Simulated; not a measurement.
# Effective band structure of CeRh3

How much of the parent's band structure survives the superstructure in CeRh3? Spin–orbit coupling is left out of the bands unless a step names it.

Main program and level: unnamed code; DFT, LDA+U, plane-wave PAW, default files, scalar-relativistic.

In doubt: a part-filled 4f shell, where there is one, can sit in one of many states, so energies may not be the lowest and differences between runs may mislead; derivatives with an open 4f shell can jump between states, which bears on forces and vibrations.

### Step 1. Set-up

The structure is cubic, space group Pm-3m (No. 221). The conventional cell has a = 4.023 Å, b = 4.023 Å, c = 4.023 Å, α = 90.00°, β = 90.00°, γ = 90.00°. Nearest to Ce lie 12 Rh at 2.84 Å. Nearest to Rh lie 8 Rh at 2.84 Å and 4 Ce at 2.84 Å. Farther neighbours are not listed.

### Step 2. Unfolding onto the small cell

The supercell folds the bands of 4 small cells together. Projecting each state on the small cell's wave vectors undoes that and gives the initial-state part of what angle-resolved photoemission maps, without matrix elements.

input.yaml

```yaml
crystal:
  lattice:
    - [4.0228, 0.0, 0.0]
    - [0.0, 4.0228, 0.0]
    - [0.0, 0.0, 4.0228]
  atoms:
    - { symbol: Ce, position: [0.0, 0.0, 0.0], spin: 1.0 }
    - { symbol: Rh, position: [0.5, 0.5, 0.0], spin: 0.6 }
    - { symbol: Rh, position: [0.5, 0.0, 0.5], spin: 0.6 }
    - { symbol: Rh, position: [0.0, 0.5, 0.5], spin: 0.6 }
magnetization:
  spin_polarized: true
kpoints:
  mp_grid: { grid: [8, 8, 8] }
  band_path:
    path:
      - [[0.0, 0.0, 0.0], [0.0, 0.5, 0.0], [0.5, 0.5, 0.0], [0.0, 0.0, 0.0], [0.5, 0.5, 0.5], [0.0, 0.5, 0.0]]
      - [[0.5, 0.5, 0.5], [0.5, 0.5, 0.0]]
    npoints: 8
scf:
  occupations: { method: fermi_dirac, width: 0.05 }
  n_extra_bands: 10
hamiltonian:
  xc: lda
  pseudopotentials: { kind: paw }
  hubbard: [{ species: Ce, l: f, u_eff: 5 }]
output:
  forces: true
  stress: true
  dos:
    projected: true
    de: 0.05
    e_range: [-30, 12]
    nscf_kmesh: { grid: [12, 12, 12] }
  fatbands: true
  eigenstates:
    kpoints:
      - [0.0, 0.0, 0.0]
      - [0.0, 0.08333333, 0.0]
      - [0.0, 0.16666667, 0.0]
      - [0.0, 0.25, 0.0]
      - [0.0, 0.33333333, 0.0]
      - [0.0, 0.41666667, 0.0]
      # [... 44 more points ...]
      - [0.16666667, 0.0, 0.0]
      - [0.08333333, 0.0, 0.0]
    e_range: [-9.0, 4.0]
    unfold: { supercell_matrix: [[-1, 1, 1], [1, -1, 1], [1, 1, -1]] }
```

Started as:

```sh
$ dft run input.yaml --threads 4 --pin off --max-ram 10240MiB --backend cpu --events-out ev --progress --plain --runs-dir out
```

Numbers of over 12 decimals in the logs are rounded to 6 here.

The program printed:

```text
Ce: projections on atomic orbitals take those of the free atom [Kr 4d10] 4f1 5s2 5p6 5d1 6s2, of charge +0.00 (hamiltonian.pseudopotentials.projection_atoms); the dataset's partial waves leave at most 1.4e-5 of an orbital's norm unspanned inside its sphere
Rh: projections on atomic orbitals take those of the free atom [Ar 3d10] 4s2 4p6 4d8 5s1, of charge +0.00 (hamiltonian.pseudopotentials.projection_atoms); the dataset's partial waves leave at most 8.9e-6 of an orbital's norm unspanned inside its sphere
scf.n_extra_bands = 10 over 32 filled bands (N_el = 63.0): the run solves 42 bands
Engine: dft, x86_64-unknown-linux-gnu
Pseudopotentials: kind: paw
Pseudopotential: Ce, paw, valence charge 12, recommended cutoff 420 eV (normal), Ce.paw
Pseudopotential: Rh, paw, valence charge 17, recommended cutoff 420 eV (normal), Rh.paw
Functional definition: SPW92
  exchange = slater_x
  correlation = pw_c
Crystal: 4 atoms, lattice volume = 65.101 Å³
Basis set: ecut = 420 eV, 1309 PW (Γ)
Bands: 47, of which v1, the nominal top of the filled ones, is band 32 counted from 1 (31 counted from 0)
Symmetry: 48 space group operations
Space group: Pm-3m (ITA 221), of the structure as read, at distance tolerance 4.0e-5 Å
Magnetic group: BNS 221.92 (UNI 1594), of the structure as read, at distance tolerance 4.0e-5 Å
k-points: 35 of 512
Non-local potential: Ce, projectors of the file, l = 0: 3, l = 1: 2, l = 2: 2, l = 3: 3
Non-local potential: Rh, projectors of the file, l = 0: 3, l = 1: 2, l = 2: 2, l = 3: 1
PAW form: soft (Blöchl's): semilocal exchange-correlation on the pseudo side does not see the compensation charge
PAW frozen core: Ce, regenerated for the run's functional, and the local potential with it (the file was generated under x = pbe(κ = 0.804, μ = 0.219515), c = pbe(β = 0.066725))
PAW frozen core: Rh, regenerated for the run's functional, and the local potential with it (the file was generated under x = pbe(κ = 0.804, μ = 0.219515), c = pbe(β = 0.066725))
PAW one-centre angular grid: Ce, 590 points (default); XC on 64 Gauss nodes
PAW one-centre angular grid: Rh, 590 points (default); XC on 64 Gauss nodes
Initial density: superposition of atomic densities (chi_scale 0.1, normalization cell, long waves kept (reshape's long-wave potential 0.00 eV rms))
Starting moments: Σ|m| = 1.8 μB on 3 of 4 sites
Initial wavefunctions: pseudopotential atomic-orbital guess
Functional: x = slater, c = lda
SCF iter   1: F=—  HF=-25240.476150 eV  |F-HF|=—  |Δ(HF+E_count)|=         —  Δρ=1.25e-1 (↑1.25e-1 ↓1.07e-1)  dr2=3.55e1  dr2_m=7.69e-1  M=1.198 μB ∫|m|=1.215 μB  β_m=0.30  ethr=3.10e-3  ⟨swp⟩=5.5  Hψ=11487  notcnv=0  defer=50
preconditioner: auto → Kerker (q_TF=auto, 2.713 Å⁻¹)  [metal: Δε(μ)=0.007 eV  Ē_g=8.825 eV  σ=0.050 eV  W_gap=0.03  n_scr=26 (ndim 8)  ℏωp=28.0 eV  f_vac=0.002  D(μ)=9.35/eV (n_scr^D=146)]
spin=Collinear: Kerker preconditioning applied to the charge; magnetization (m = ρ↑ − ρ↓) channel mixes plain (no charge-response kernel on spin).
SCF iter   2: F=—  HF=-25234.453257 eV  |F-HF|=—  |Δ(HF+E_count)|=    6.02e0  Δρ=5.82e-2 (↑5.57e-2 ↓5.82e-2)  dr2=4.82e0  dr2_m=4.16e-1  M=1.164 μB ∫|m|=1.168 μB  β_m=0.39  ethr=3.10e-3  ⟨swp⟩=2.0  Hψ=6505  notcnv=0
SCF iter   3: F=—  HF=-25233.268809 eV  |F-HF|=—  |Δ(HF+E_count)|=    1.18e0  Δρ=3.20e-2 (↑1.63e-2 ↓3.20e-2)  dr2=3.40e-1  dr2_m=1.52e-1  M=1.157 μB ∫|m|=1.159 μB  β_m=0.64  ethr=3.10e-3  ⟨swp⟩=2.9  Hψ=6002  notcnv=0
SCF iter   4: F=—  HF=-25233.299981 eV  |F-HF|=—  |Δ(HF+E_count)|=   3.12e-2  Δρ=6.02e-3 (↑4.65e-3 ↓6.02e-3)  dr2=1.39e-2  dr2_m=1.01e-2  M=1.023 μB ∫|m|=1.026 μB  β_m=0.71  ethr=5.40e-4  ⟨swp⟩=2.4  Hψ=6788  notcnv=0
SCF iter   5: F=—  HF=-25233.358697 eV  |F-HF|=—  |Δ(HF+E_count)|=   5.87e-2  Δρ=3.33e-3 (↑3.33e-3 ↓2.26e-3)  dr2=4.58e-3  dr2_m=4.03e-3  M=0.910 μB ∫|m|=0.975 μB  β_m=0.86  ethr=2.20e-5  ⟨swp⟩=2.0  Hψ=6177  notcnv=0
SCF iter   6: F=—  HF=-25233.370034 eV  |F-HF|=—  |Δ(HF+E_count)|=   1.13e-2  Δρ=1.30e-3 (↑1.30e-3 ↓7.76e-4)  dr2=5.17e-4  dr2_m=5.74e-4  M=0.840 μB ∫|m|=1.037 μB  β_m=0.93  ethr=7.26e-6  ⟨swp⟩=2.0  Hψ=5668  notcnv=0
SCF iter   7: F=—  HF=-25233.372466 eV  |F-HF|=—  |Δ(HF+E_count)|=   2.43e-3  Δρ=3.68e-4 (↑3.68e-4 ↓2.80e-4)  dr2=3.88e-4  dr2_m=1.93e-5  M=0.810 μB ∫|m|=1.066 μB  β_m=0.96  ethr=8.21e-7  ⟨swp⟩=2.0  Hψ=5727  notcnv=0
SCF iter   8: F=—  HF=-25233.823119 eV  |F-HF|=—  |Δ(HF+E_count)|=         —  Δρ=8.28e-2 (↑8.28e-2 ↓1.06e-2)  dr2=5.25e0  dr2_m=1.17e0  M=-0.080 μB ∫|m|=0.120 μB  β_m=0.96  ethr=6.16e-7  ⟨swp⟩=2.0  Hψ=5259  notcnv=0
Mixer restart at iter 8: flushing history
SCF iter   9: F=—  HF=-25233.604834 eV  |F-HF|=—  |Δ(HF+E_count)|=   2.18e-1  Δρ=2.88e-2 (↑2.25e-2 ↓2.88e-2)  dr2=1.98e0  dr2_m=5.07e-2  M=-0.103 μB ∫|m|=0.397 μB  β_m=0.92  ethr=6.16e-7  ⟨swp⟩=5.4  Hψ=13383  notcnv=0
SCF iter  10: F=—  HF=-25233.493784 eV  |F-HF|=—  |Δ(HF+E_count)|=   1.11e-1  Δρ=1.84e-2 (↑1.84e-2 ↓1.62e-2)  dr2=9.65e-1  dr2_m=5.48e-3  M=-0.134 μB ∫|m|=0.463 μB  β_m=0.77  ethr=6.16e-7  ⟨swp⟩=4.1  Hψ=11947  notcnv=1
SCF iter  11: F=—  HF=-25233.424027 eV  |F-HF|=—  |Δ(HF+E_count)|=   6.98e-2  Δρ=6.09e-3 (↑6.07e-3 ↓6.09e-3)  dr2=7.81e-2  dr2_m=2.55e-3  M=-0.125 μB ∫|m|=0.529 μB  β_m=0.89  ethr=6.16e-7  ⟨swp⟩=3.2  Hψ=8941  notcnv=0
SCF iter  12: F=—  HF=-25233.566773 eV  |F-HF|=—  |Δ(HF+E_count)|=   1.43e-1  Δρ=8.50e-3 (↑8.50e-3 ↓5.48e-3)  dr2=8.80e-3  dr2_m=2.88e-2  M=-0.012 μB ∫|m|=0.289 μB  β_m=0.70  ethr=6.16e-7  ⟨swp⟩=3.0  Hψ=8082  notcnv=0
SCF iter  13: F=—  HF=-25233.584556 eV  |F-HF|=—  |Δ(HF+E_count)|=   1.78e-2  Δρ=9.24e-3 (↑9.24e-3 ↓5.14e-3)  dr2=1.61e-2  dr2_m=3.08e-2  M=0.019 μB ∫|m|=0.163 μB  β_m=0.40  ethr=6.16e-7  ⟨swp⟩=2.0  Hψ=5531  notcnv=0
SCF iter  14: F=—  HF=-25233.594007 eV  |F-HF|=—  |Δ(HF+E_count)|=   9.45e-3  Δρ=3.44e-3 (↑3.44e-3 ↓5.19e-4)  dr2=1.20e-2  dr2_m=1.41e-3  M=-0.004 μB ∫|m|=0.118 μB  β_m=0.89  ethr=6.16e-7  ⟨swp⟩=2.1  Hψ=5530  notcnv=0
SCF iter  15: F=—  HF=-25233.621621 eV  |F-HF|=—  |Δ(HF+E_count)|=   2.76e-2  Δρ=3.68e-3 (↑1.98e-3 ↓3.68e-3)  dr2=2.65e-3  dr2_m=4.76e-3  M=-0.026 μB ∫|m|=0.082 μB  β_m=0.95  ethr=6.16e-7  ⟨swp⟩=3.0  Hψ=7491  notcnv=0
SCF iter  16: F=—  HF=-25233.613333 eV  |F-HF|=—  |Δ(HF+E_count)|=   8.29e-3  Δρ=7.28e-3 (↑7.28e-3 ↓4.30e-3)  dr2=9.37e-3  dr2_m=1.99e-2  M=0.029 μB ∫|m|=0.055 μB  β_m=0.65  ethr=6.16e-7  ⟨swp⟩=2.4  Hψ=6394  notcnv=0  recentre
SCF iter  17: F=—  HF=-25233.636643 eV  |F-HF|=—  |Δ(HF+E_count)|=   2.33e-2  Δρ=2.58e-3 (↑2.15e-3 ↓2.58e-3)  dr2=2.11e-4  dr2_m=3.33e-3  M=-0.008 μB ∫|m|=0.025 μB  β_m=0.83  ethr=6.16e-7  ⟨swp⟩=3.0  Hψ=7731  notcnv=0
SCF iter  18: F=—  HF=-25233.636168 eV  |F-HF|=—  |Δ(HF+E_count)|=   4.75e-4  Δρ=2.00e-3 (↑2.00e-3 ↓1.77e-3)  dr2=4.99e-5  dr2_m=2.13e-3  M=-0.008 μB ∫|m|=0.023 μB  β_m=0.91  ethr=3.35e-7  ⟨swp⟩=2.0  Hψ=5471  notcnv=1
SCF iter  19: F=—  HF=-25233.635357 eV  |F-HF|=—  |Δ(HF+E_count)|=   8.11e-4  Δρ=1.51e-4 (↑1.51e-4 ↓1.01e-4)  dr2=5.85e-5  dr2_m=4.10e-7  M=-0.000 μB ∫|m|=0.007 μB  β_m=0.96  ethr=7.92e-8  ⟨swp⟩=3.0  Hψ=5535  notcnv=0
Bands: 42, of which v1, the nominal top of the filled ones, is band 32 counted from 1 (31 counted from 0)
Initial density: handed on by an earlier stage of this run
Starting moments: Σ|m| = 1.8 μB on 3 of 4 sites; this step starts from the density that it was given
SCF iter   1: F=—  HF=-25233.642907 eV  |F-HF|=—  |Δ(HF+E_count)|=         —  Δρ=2.35e-3 (↑2.35e-3 ↓2.23e-3)  dr2=1.85e-2  dr2_m=2.26e-5  M=-0.001 μB ∫|m|=0.015 μB  ethr=1.59e-6  ⟨swp⟩=7.8  Hψ=16630  notcnv=0  defer=4
iteration 1: the SCF starts in the orbital order of the open f shells that the search before it chose, by its bands or by converging an SCF in each of two, with that order's moments; no other order was found more than 0.2 meV higher (one found slightly lower counts as degenerate)
preconditioner: auto → Kerker (q_TF=auto, 2.713 Å⁻¹)  [metal: Δε(μ)=0.010 eV  Ē_g=6.411 eV  σ=0.050 eV  W_gap=0.05  n_scr=26 (ndim 8)  ℏωp=28.0 eV  f_vac=0.003  D(μ)=4.15/eV (n_scr^D=32)]
spin=Collinear: Kerker preconditioning applied to the charge; magnetization (m = ρ↑ − ρ↓) channel mixes plain (no charge-response kernel on spin).
SCF iter   2: F=—  HF=-25233.679368 eV  |F-HF|=—  |Δ(HF+E_count)|=         —  Δρ=7.14e-3 (↑7.14e-3 ↓7.08e-3)  dr2=2.49e-1  dr2_m=2.13e-5  M=0.001 μB ∫|m|=0.002 μB  β_m=0.30  ethr=1.59e-6  ⟨swp⟩=3.2  Hψ=8423  notcnv=0
Mixer restart at iter 2: flushing history
SCF iter   3: F=—  HF=-25233.653829 eV  |F-HF|=—  |Δ(HF+E_count)|=   2.55e-2  Δρ=2.98e-3 (↑2.98e-3 ↓2.93e-3)  dr2=5.43e-2  dr2_m=1.13e-5  M=0.000 μB ∫|m|=0.002 μB  β_m=0.40  ethr=1.59e-6  ⟨swp⟩=3.0  Hψ=6778  notcnv=0
SCF iter   4: F=—  HF=-25233.645774 eV  |F-HF|=—  |Δ(HF+E_count)|=   8.06e-3  Δρ=1.08e-3 (↑1.08e-3 ↓1.08e-3)  dr2=5.37e-3  dr2_m=2.70e-6  M=0.000 μB ∫|m|=0.001 μB  β_m=0.66  ethr=1.59e-6  ⟨swp⟩=2.7  Hψ=6036  notcnv=0
SCF iter   5: F=—  HF=-25233.644110 eV  |F-HF|=—  |Δ(HF+E_count)|=   1.66e-3  Δρ=3.77e-4 (↑3.74e-4 ↓3.77e-4)  dr2=2.68e-4  dr2_m=2.23e-8  M=0.000 μB ∫|m|=0.000 μB  β_m=0.83  ethr=1.59e-6  ⟨swp⟩=2.0  Hψ=5532  notcnv=0
SCF iter   6: F=—  HF=-25233.644735 eV  |F-HF|=—  |Δ(HF+E_count)|=   6.25e-4  Δρ=1.82e-4 (↑1.81e-4 ↓1.82e-4)  dr2=7.79e-5  dr2_m=2.81e-9  M=0.000 μB ∫|m|=0.000 μB  β_m=0.91  ethr=4.26e-7  ⟨swp⟩=2.0  Hψ=4914  notcnv=0  defer=4
SCF iter   7: F=—  HF=-25233.644892 eV  |F-HF|=—  |Δ(HF+E_count)|=   1.58e-4  Δρ=6.31e-5 (↑6.27e-5 ↓6.31e-5)  dr2=1.32e-5  dr2_m=6.98e-10  M=0.000 μB ∫|m|=0.000 μB  β_m=0.96  ethr=1.24e-7  ⟨swp⟩=2.0  Hψ=4880  notcnv=0  defer=4
SCF iter   8: F=—  HF=-25233.644910 eV  |F-HF|=—  |Δ(HF+E_count)|=   1.75e-5  Δρ=1.62e-5 (↑1.61e-5 ↓1.62e-5)  dr2=9.17e-7  dr2_m=1.79e-11  M=0.000 μB ∫|m|=0.000 μB  β_m=0.98  ethr=2.10e-8  ⟨swp⟩=2.0  Hψ=4321  notcnv=0  defer=4
SCF iter   9: F=—  HF=-25233.644911 eV  |F-HF|=—  |Δ(HF+E_count)|=   1.25e-6  Δρ=2.55e-6 (↑2.51e-6 ↓2.55e-6)  dr2=1.04e-8  dr2_m=5.56e-13  M=0.000 μB ∫|m|=0.000 μB  β_m=0.99  ethr=1.46e-9  ⟨swp⟩=2.0  Hψ=4625  notcnv=0  defer=4
SCF iter  10: F=-25233.644911 eV  HF=-25233.644911 eV  |F-HF|=6.51e-10  |Δ(HF+E_count)|=  6.91e-10  Δρ=9.18e-7 (↑9.18e-7 ↓9.13e-7)  dr2=1.05e-9  dr2_m=2.58e-14  M=0.000 μB ∫|m|=0.000 μB  ethr=1.66e-11  ⟨swp⟩=2.1  Hψ=9511  notcnv=0
SCF 1 converged in 10 iterations: F = -25233.644911 eV  dr2 = 1.05e-9
  greatest PAW one-centre occupation: 1.000 electrons in one spin orbital (limit 2), on the Rh atom at site 1 (counted from 0), in its partial waves of l = 0
WARN: the starting moments were not kept: the SCF closed with an absolute magnetisation of 2.2e-7 μB, where they sum to 1.8 μB in size (3 sites). That is at most 0.1 of that sum. Measured as dr2_m measures the in/out step, that magnetisation stands 3.9e-15 eV from none, at or under the dr2_threshold of 1.0e-7 eV: it is no larger than a step whose dr2_m would equal this threshold. The system may hold no moment; this S [...]
NSCF: frozen V_eff on 50 k-points
NSCF: frozen V_eff on 84 k-points
[...]
SCF converged after 29 iterations (19 of them in the search for the orbital order of the open f shells)
Magnetization: 0.0000 μB (31.5000 up, 31.5000 down)
Absolute magnetization: 0.0000 μB (∫|ρ↑−ρ↓|, with the PAW one-centre terms)
Spin contamination: 0.0000 ħ² per cell (⟨S²⟩ above its minimum at these occupations)
Per-site moments (μB) at R_I (Å): [(5.784155916365699e-8, 1.173377), (2.864190778139935e-9, 1.173377), (2.8641904866240763e-9, 1.173377), (2.864190968464228e-9, 1.173377)]
Free energy (F): -25233.644911 eV
Harris-Foulkes:  -25233.644911 eV  (|F-HF|=6.51e-10)
Internal energy: -25233.611756 eV  (E = F + TS)
E sigma→0 (E₀):  -25233.628334 eV
Entropy (-TS):   -0.033155 eV (-8.289 meV/atom)
Fermi energy:    20.128051 eV
--- Per-component energies (eV) ---
  E_band       = -275.693849
  E_kinetic    = 2117.810190
  E_local      = -5623.184131  (includes V_loc(G=0)·N_el)
  E_nonlocal   = 1021.861506
  E_hartree    = 2044.264068
  E_xc         = -894.028181
  E_vxc        = -1095.275062  (∫ρ·V_xc dr)
  E_hubbard    = 1.844554  (on-site DFT+U / exact-exchange correction)
  E_vhub       = 1.714567  (the Hubbard potential's part of the band-sum identity)
  E_paw        = -15686.638461  (= ΣΔE_a)
  E_vpaw       = -787.153067  (= ΣTr[D̂ρ^β])
  E_aug_tail   = 0.002294  (compensation charges beyond the density's cutoff)
  E_ewald      = -8217.846393
  E_core_change = 2.302797  (= ΣΔE_core)
  E_smearing   = -0.033155  (= −TS)
  E_closure    = 0.000000  (closes the sum)
  Σ components = -25233.644911   (vs F -25233.644911, Δ=0.00e0)
--- Forces (eV/Å), atoms counted from 1 ---
  atom   1  Ce    -0.00000000     0.00000000     0.00000000
  atom   2  Rh     0.00000000    -0.00000000     0.00000000
  atom   3  Rh    -0.00000000    -0.00000000     0.00000000
  atom   4  Rh     0.00000000     0.00000000     0.00000000
  max |Σ_I F_I| component: 9.53e-29 eV/Å
--- Stress (GPa, compression-positive) ---
       -6.137994      -0.000000       0.000000
       -0.000000      -6.137994      -0.000000
        0.000000      -0.000000      -6.137994
  P = ⅓ Tr σ = -6.1380 GPa (-61.380 kbar)
--- Band table (eV; the first three rows and the last of 70) ---
  k-point 0 ↑: bands = [... 28 lower, 20.5349, 20.9972, 20.9972, 20.9972, 21.1372, 21.1372, 21.1372, 21.3973, ... 6 higher]
  k-point 1 ↑: bands = [... 28 lower, 20.3659, 20.5269, 20.5269, 20.9976, 21.1596, 21.1596, 21.2140, 21.3572, ... 6 higher]
  k-point 2 ↑: bands = [... 28 lower, 19.6237, 19.6237, 20.0474, 20.9987, 21.0429, 21.2180, 21.2180, 21.3682, ... 6 higher]
  k-point 34 ↓: bands = [... 28 lower, 20.4695, 20.6241, 20.6241, 20.6241, 21.2326, 21.2326, 21.2326, 21.3601, ... 6 higher]
Occupation matrices written to <dir>
```

Run time: 52 s. Hardware: 4 threads of Intel Xeon Platinum 8259CL at 2.50GHz (Skylake/Cascade Lake), shared host; peak memory 0.71 GiB; 3.2 min of CPU time.

This step gave:

| Quantity | Value |
| --- | --- |
| free energy | -25233.6449 eV |
| energy at zero smearing | -25233.6283 eV |
| smearing term TS | 0.03315 eV |
| Fermi energy | 20.13 eV |
| symmetry operations | 48 |
| pressure | -6.138 GPa |
| zero of energy | Fermi level |
| share of occupied states in no projected shell | 0.006 of the occupied states in the window |
| DOS at the Fermi level | 3.327 states/eV/cell |

A(k,E), total, spin up over k along the path and E. Zero: Fermi level.

Ten even steps from '0' (0.00 eV⁻¹) to '9' (3.74 eV⁻¹), each cell a mean:
```
001111000101111000011000011100
446654445666665444566545666544
331024752111112333212332112357
000011332100000000000231110012
211223011110000122000211000020
441211012111102544411101010120
014420002322233000143000112300
134210000244465211365322421100
951000000034212799733333221100
121100000133432110001232035000
002200001212210000011001322100
001310002123321000010001231300
001351012120011000000000112230
001025442200001000023002000134
011002221000001000100230000022
020000110000000201100000000001
300000000000000032000000000000
000000000000000000000000000000
000000000000000000000000000000
000000000000000000000000000000
000000000000000000000000000000
000000000000000000000000000000
```
Columns: k along the path (Å⁻¹) from 0 to 7.01 (not evenly spaced); rows upwards: E (eV) from -8.77 to 2.04.

A(k,E), total, spin dn over k along the path and E. Zero: Fermi level.

Values in eV⁻¹, 12 rows by 16 columns, each cell a mean:
```
0.82 1.48 1.29 0.80 1.04 1.34 1.36 1.34 0.82 0.84 1.40 0.92 1.03 1.47 1.41 0.82
1.02 0.51 0.83 2.03 1.13 0.50 0.48 0.61 1.01 1.00 0.70 1.30 1.16 0.62 0.96 1.93
1.16 0.59 1.05 0.55 0.90 0.47 0.17 0.28 1.14 1.05 0.16 0.57 0.52 0.32 0.30 0.65
0.47 1.46 0.61 0.07 0.66 1.00 1.18 1.27 0.49 0.56 1.35 0.35 0.52 0.75 0.82 0.15
2.20 0.69 0.26 0.20 0.25 1.09 1.33 1.59 2.28 2.28 1.75 1.39 1.14 0.97 0.52 0.19
0.28 0.85 0.13 0.04 0.31 0.79 1.21 0.69 0.20 0.18 0.35 0.62 0.85 1.10 0.80 0.06
0.13 0.81 0.92 0.17 0.73 0.80 0.73 0.68 0.14 0.17 0.34 0.25 0.39 0.95 0.98 0.36
0.23 0.45 1.02 1.29 0.92 0.28 0.04 0.44 0.24 0.25 0.77 0.67 0.58 0.09 0.42 1.19
0.62 0.12 0.08 0.60 0.16 0.02 0.02 0.06 0.66 0.64 0.05 0.16 0.07 0.02 0.05 0.50
0.22 0.02 0.02 0.05 0.02 0.01 0.01 0.01 0.17 0.15 0.01 0.02 0.01 0.01 0.01 0.05
0.02 0.01 0.01 0.01 0.01 0.01 0.01 0.01 0.02 0.02 0.01 0.01 0.01 0.01 0.01 0.01
0.01 0.01 0.01 0.01 0.01 0.00 0.00 0.01 0.01 0.01 0.01 0.01 0.01 0.00 0.01 0.01
```
Columns: k along the path (Å⁻¹) from 0 to 7.01 (not evenly spaced); rows upwards: E (eV) from -8.77 to 2.04.

Electronic bands along the path, in eV, zero at the Fermi level; # counts the bands kept:

```
    point  up #13  up #15  up #16  up #17  down #13  down #15  down #16  down #17
        Γ    0.34    0.80    0.80    0.94      0.34      0.80      0.80      0.94
  halfway   -0.57   -0.15    0.81    0.85     -0.57     -0.15      0.81      0.85
        X   -1.30   -0.82   -0.29    0.81     -1.30     -0.82     -0.29      0.81
  halfway   -1.40   -0.72   -0.48   -0.14     -1.40     -0.72     -0.48     -0.14
        M   -1.50   -1.36   -0.94   -0.85     -1.50     -1.36     -0.94     -0.85
  halfway   -1.00   -0.44    0.14    0.55     -1.00     -0.44      0.14      0.55
        Γ    0.34    0.80    0.80    0.94      0.34      0.80      0.80      0.94
  halfway   -1.38   -1.04    0.39    0.52     -1.38     -1.04      0.39      0.52
        R    0.28    0.43    0.43    1.04      0.28      0.43      0.43      1.04
  halfway   -1.44   -1.29    0.15    0.26     -1.44     -1.29      0.15      0.26
        X   -1.30   -0.82   -0.29    0.81     -1.30     -0.82     -0.29      0.81
jump to R    0.28    0.43    0.43    1.04      0.28      0.43      0.43      1.04
  halfway   -1.29   -0.56   -0.07    0.97     -1.29     -0.56     -0.07      0.97
        M   -1.50   -1.36   -0.94   -0.85     -1.50     -1.36     -0.94     -0.85
```

Of the projections kept (Ce s, Ce d, Ce f, Rh s, Rh d, not projected), the largest for each band there; the rest of the weight can lie on other orbitals:

```csv
point,up #13,up #15,up #16,up #17,down #13,down #15,down #16,down #17
Γ,Rh d 1.00,Rh d 1.00,Rh d 1.00,Ce f 1.00,Rh d 1.00,Rh d 1.00,Rh d 1.00,Ce f 1.00
X,Rh d 0.88,Rh s 0.46,Rh d 0.95,Rh d 1.00,Rh d 0.88,Rh s 0.46,Rh d 0.95,Rh d 1.00
M,Rh d 0.84,Rh d 0.88,Ce d 0.72,Rh d 1.00,Rh d 0.84,Rh d 0.88,Ce d 0.72,Rh d 1.00
Γ,Rh d 1.00,Rh d 1.00,Rh d 1.00,Ce f 1.00,Rh d 1.00,Rh d 1.00,Rh d 1.00,Ce f 1.00
R,not projected 0.60,Rh d 1.00,Rh d 1.00,Ce f 1.00,not projected 0.60,Rh d 1.00,Rh d 1.00,Ce f 1.00
X,Rh d 0.88,Rh s 0.46,Rh d 0.95,Rh d 1.00,Rh d 0.88,Rh s 0.46,Rh d 0.95,Rh d 1.00
```

(Continued in part 2 of 2.)

[Logs are printed without paths, hosts, clocks, repeated set-up lines and the standing remarks that a program may print on its own settings, such as how far it seeks lower states.]

[Hosts, paths, dates, database ids (printed as entryN), source tags and the programs' standing remarks are cut or masked in the printed files.]

[Maps of the electrostatic potential energy from the program leave out the sawtooth potential of an applied field or a dipole correction, so their vacuum need not be flat; work functions include it.]
